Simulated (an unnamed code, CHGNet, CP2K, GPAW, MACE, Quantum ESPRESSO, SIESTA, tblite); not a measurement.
# How far do other methods lie from plane waves? I-4 (COD entry) Al2CdS4, size series (56 atoms)

Aim: forces, pressure and gap of I-4 (COD entry) Al2CdS4, size series (56 atoms) at one geometry, from other programs and methods, against plane-wave PBE.

Results are calculated, not measured.

## Step 1: The cell

The cell holds 56 atoms (16 Al, 8 Cd and 32 S), with edges of 11.13, 11.13 and 10.32 Å. Recipe: I-4 (COD entry) Al2CdS4 (cell 5.564, 5.564, 10.32, 90, 90, 90), 2 x 2 x 1 conventional cells; every coordinate displaced by a Gaussian of 0.08 Å. Then every atom was moved at random, 0.03 Å r.m.s. a Cartesian component. The density is 3.06 g/cm³.

## Step 2: The reference input

Quantum ESPRESSO 7.5: Kohn-Sham DFT, PBE, SSSP efficiency 1.3.0 pseudopotentials, plane waves. Its input, pw.in:

```
&control
  calculation = 'scf'
  pseudo_dir = './pseudo'
  outdir = './tmp'
  disk_io = 'none'
  tprnfor = .true.
  tstress = .true.
/
&system
  ibrav = 0
  nat = 56
  ntyp = 3
  ecutwfc = 45
  ecutrho = 360
  nosym = .true.
  occupations = 'smearing'
  smearing = 'fd'
  degauss = 0.003675
/
&electrons
  conv_thr = 2.8e-07
  electron_maxstep = 100
  mixing_beta = 0.2
  mixing_mode = 'local-TF'
  diagonalization = 'david'
/
ATOMIC_SPECIES
Al 26.982 Al.upf
Cd 112.414 Cd.upf
S 32.060 S.upf
CELL_PARAMETERS angstrom
11.12800 0.00000 0.00000
0.00000 11.12800 0.00000
0.00000 0.00000 10.32000
ATOMIC_POSITIONS crystal
Al 0.00872 0.25071 0.25284
Al 0.24665 0.00040 0.74799
Al 0.01160 0.00698 0.99187
Al 0.24722 0.25554 0.48837
[... 50 atom lines left out ...]
S 0.86511 0.61835 0.35976
S 0.63138 0.87205 0.37138
K_POINTS gamma
```

```console
$ OMP_NUM_THREADS=1 mpirun -np 4 pw.x -in pw.in > output.txt
```

Wall time 2.4 min (4 MPI ranks of Arm Neoverse V2, shared host); peak memory 3.1 GiB; 9.5 min of CPU time.

It converged with an r.m.s. force component of 1.3 eV/Å and a pressure of 1.1 GPa.

Its highest filled and lowest empty levels lie 2.17 eV apart on its k-points.

## Step 3: What was run beside it

- CHGNet: machine-learned potential, published weights.
- CP2K 2026.2: Gaussian basis with GTH pseudopotentials and a plane-wave density; labels give functional, basis (MOLOPT sets; SR short-range, UZH the newer set with its own potentials), grid cutoff/relative cutoff and solver (OT: orbital transformation; TRS4, TC2, SIGN: linear-scaling purification with its sparsity filter), or its built-in tight binding.
- GPAW 26.7.0: PAW with atomic orbitals (LCAO), plane waves or a real-space grid of spacing h.
- MACE: machine-learned potential, published weights.
- Quantum ESPRESSO 7.5: plane waves; labels (QE) give functional, pseudopotential set and cutoffs of waves/density.
- SIESTA 5.4.2: numerical atomic orbitals, whose automatically made sets are far from complete, with PseudoDojo norm-conserving potentials that we converted to its format (checked against plane waves on the same files for H, C, O, Si, Ge and Ca alone); labels give functional, basis size, energy shift and mesh cutoff.
- tblite 0.8.0: extended tight binding, driven from Python.

All use the same cell and atoms, and the electronic-structure runs the same k-mesh.

## Step 4: All runs compared

Differences are against the reference: forces as r.m.s. over components, share as that over the reference's r.m.s. force, slope as the fitted ratio of a run's forces to the reference's.

```tsv
run	Δ force, r.m.s. (meV/Å)	share (%)	slope	Δ pressure (GPa)	Δ gap (eV)	cores	CPU time	memory (GiB)
reference	-	-	-	-	-	4	9.5 min	3.1
CHGNet 0.3.0 potential	192	15.1	0.903	0.238	-	1	-	-
CP2K GFN1-xTB, diagonalisation	673	53.1	0.787	-19.4	-	1	-	-
CP2K PBE+D4, DZVP-MOLOPT-SR, 350/50 Ry, diagonalisation	73.1	5.77	1.035	-1.79	-0.0546	2	-	-
CP2K PBE, DZVP-MOLOPT (SR for Al, Cd), 350/50 Ry, diagonalisation	60.4	4.77	1.033	0.389	-0.0495	2	-	-
CP2K PBE, DZVP-MOLOPT-SR, 244/50 Ry, diagonalisation (coarse)	71.5	5.65	1.035	0.408	-0.0546	2	-	-
CP2K PBE, DZVP-MOLOPT-SR, 350/30 Ry, diagonalisation (coarse)	71.4	5.64	1.035	0.415	-0.0545	2	-	-
CP2K PBE, DZVP-MOLOPT-SR, 350/50 Ry, diagonalisation	71.3	5.63	1.035	0.41	-0.0546	2	-	-
CP2K PBE, DZVP-MOLOPT-SR, 489/50 Ry, diagonalisation	71.0	5.60	1.035	0.41	-0.0546	2	-	-
CP2K PBE, SZV-MOLOPT-SR, 350/50 Ry, diagonalisation (coarse)	309	24.4	1.172	1.40	-0.439	1	-	-
CP2K PBE, TZV2P-UZH, 350/50 Ry, diagonalisation	35.1	2.77	1.010	0.0606	-0.0096	4	-	-
CP2K PBEsol, PBE potentials, DZVP-MOLOPT-SR, 350/50 Ry, diagonalisation	53.5	4.22	0.992	-1.09	-0.149	2	-	-
CP2K r2SCAN, SCAN potentials, DZVP-UZH(SCAN), 600/50 Ry, diagonalisation	115	9.05	1.047	-1.56	0.379	4	-	-
GPAW PBE, LCAO dzp, h 0.2 Å	101	7.93	1.014	-	-0.0348	1	-	-
GPAW PBE, LCAO dzp, h 0.2 Å, other mixer settings	103	8.12	1.013	-	-0.0352	1	-	-
GPAW PBE, LCAO dzp, h 0.25 Å (coarse)	107	8.45	1.016	-	-0.0317	1	-	-
GPAW PBE, LCAO szp(dzp), h 0.2 Å (coarse)	206	16.3	1.015	-	-0.105	1	-	-
MACE MP-0b3 medium potential	51.0	4.03	1.003	-0.281	-	1	-	-
MACE MPA-0 medium potential	51.8	4.09	1.024	0.0471	-	1	-	-
QE PBE+D3(BJ), sssp-1.3.0-efficiency, 45/360 Ry	5.67	0.447	1.001	-2.16	0	4	9.5 min	3.1
QE PBE, sg15-1.2, 60/240 Ry (coarse)	3.45	0.272	1.000	-0.059	2.0e-4	4	8.4 min	1.6
SIESTA BLYP, PBE potentials, DZP, shift 0.01 Ry, mesh 300 Ry	156	12.3	1.046	3.44	0.199	1	-	-
SIESTA PBE, DZ, shift 0.01 Ry, mesh 300 Ry (coarse)	252	19.9	1.101	3.18	-0.415	1	-	-
SIESTA PBE, DZP, shift 0.01 Ry, mesh 300 Ry	120	9.5	1.011	0.125	0.145	1	-	-
SIESTA PBE, SZP, shift 0.01 Ry, mesh 300 Ry (coarse)	345	27.2	1.023	1.95	0.178	1	-	-
SIESTA PBE, TZP, shift 0.01 Ry, mesh 300 Ry	99.8	7.88	1.013	-0.190	0.103	2	-	-
tblite GFN1-xTB	281	22.2	0.920	-1.51	-	1	-	-
tblite GFN2-xTB	349	27.6	0.820	-3.67	-	1	-	-
```

Rows marked coarse were listed beforehand as settings not expected to be converged; some can still land near the reference.

CPU time is summed over cores on shared hosts, so it is rough.

## Step 5: Findings

Forces lie from 0.27 % (QE PBE, sg15-1.2, 60/240 Ry, coarse) to 53 % (CP2K GFN1-xTB, diagonalisation) of the reference's r.m.s. force of 1.3 eV/Å away from it. The PBE runs in local orbitals, coarse settings apart, differ by 2.8 % (CP2K PBE, TZV2P-UZH, 350/50 Ry, diagonalisation) to 9.5 % (SIESTA PBE, DZP, shift 0.01 Ry, mesh 300 Ry); basis, grid and potentials can all enter. Tight binding differs by 22 % (tblite GFN1-xTB) to 53 % (CP2K GFN1-xTB, diagonalisation); it is another model, with fitted parameters of its own, and the xTB methods hold dispersion. Machine-learned potentials differ by 4.0 % (MACE MP-0b3 medium potential) to 15 % (CHGNet 0.3.0 potential); they were trained on other programs' data.

In the reference's own program, potentials and cutoffs, a change of model alone moves forces by 0.45 % (QE PBE+D3(BJ), sssp-1.3.0-efficiency, 45/360 Ry). Other rows with another functional or a dispersion term differ by 4.2 % (CP2K PBEsol, PBE potentials, DZVP-MOLOPT-SR, 350/50 Ry, diagonalisation) to 12 % (SIESTA BLYP, PBE potentials, DZP, shift 0.01 Ry, mesh 300 Ry), which mixes the change of model with differences of basis and potentials, some of them made for another functional. Runs with settings chosen to be coarse differ by 0.27 % (QE PBE, sg15-1.2, 60/240 Ry) to 27 % (SIESTA PBE, SZP, shift 0.01 Ry, mesh 300 Ry), their programs' other errors included. CP2K PBE, SZV-MOLOPT-SR, 350/50 Ry, diagonalisation stiffens the forces by a factor of 1.17 while following their directions (correlation 0.989). From CP2K PBE, DZVP-MOLOPT-SR, 244/50 Ry, diagonalisation to the finer CP2K PBE, DZVP-MOLOPT-SR, 489/50 Ry, diagonalisation the share goes from 5.65 to 5.60 %, so the grid isn't what parts these runs from the reference. From GPAW PBE, LCAO dzp, h 0.25 Å to the finer GPAW PBE, LCAO dzp, h 0.2 Å, other mixer settings the share goes from 8.45 to 8.12 %, so the grid isn't what parts these runs from the reference. Pressures at PBE, coarse settings apart, lie -0.19 to +0.41 GPa from the reference's. Gaps at PBE, coarse settings apart, lie -0.05 to +0.15 eV from the reference's, on k-points that hold the band edges only if these fold onto them.

**Limits.** Periodic xTB results under one method name differ between programs and library versions. The potentials hold different valence shells: 336 electrons in the reference, 528 in Quantum ESPRESSO with SG15 and 400 in SIESTA; this bears on time and differences. The reference's pressure holds the uncorrected Pulay stress of its 45 Ry basis, so small pressure differences may be the reference's own error. Machine-learned potentials mimic data converged in k, so the reference's own k-point error enters their differences. The electronic-structure runs sample only Γ, in a cell whose shortest periodic width is 10 Å. Spin–orbit coupling is left out. Where levels are smeared, the DFT runs use Fermi–Dirac occupations at 580 K (0.05 eV), and energies are free energies. The atoms were displaced at random, and shares hang on the size of the forces that this gives. The reference's cutoffs and mesh weren't converged further here.

[Logs are printed without paths, hosts, clocks, repeated set-up lines and the standing remarks that a program may print on its own settings, such as how far it seeks lower states.]

[Hosts, paths, dates, database ids (printed as entryN), source tags and the programs' standing remarks are cut or masked in the printed files.]

[Cells were taken only where this reference lay near another plane-wave run.]
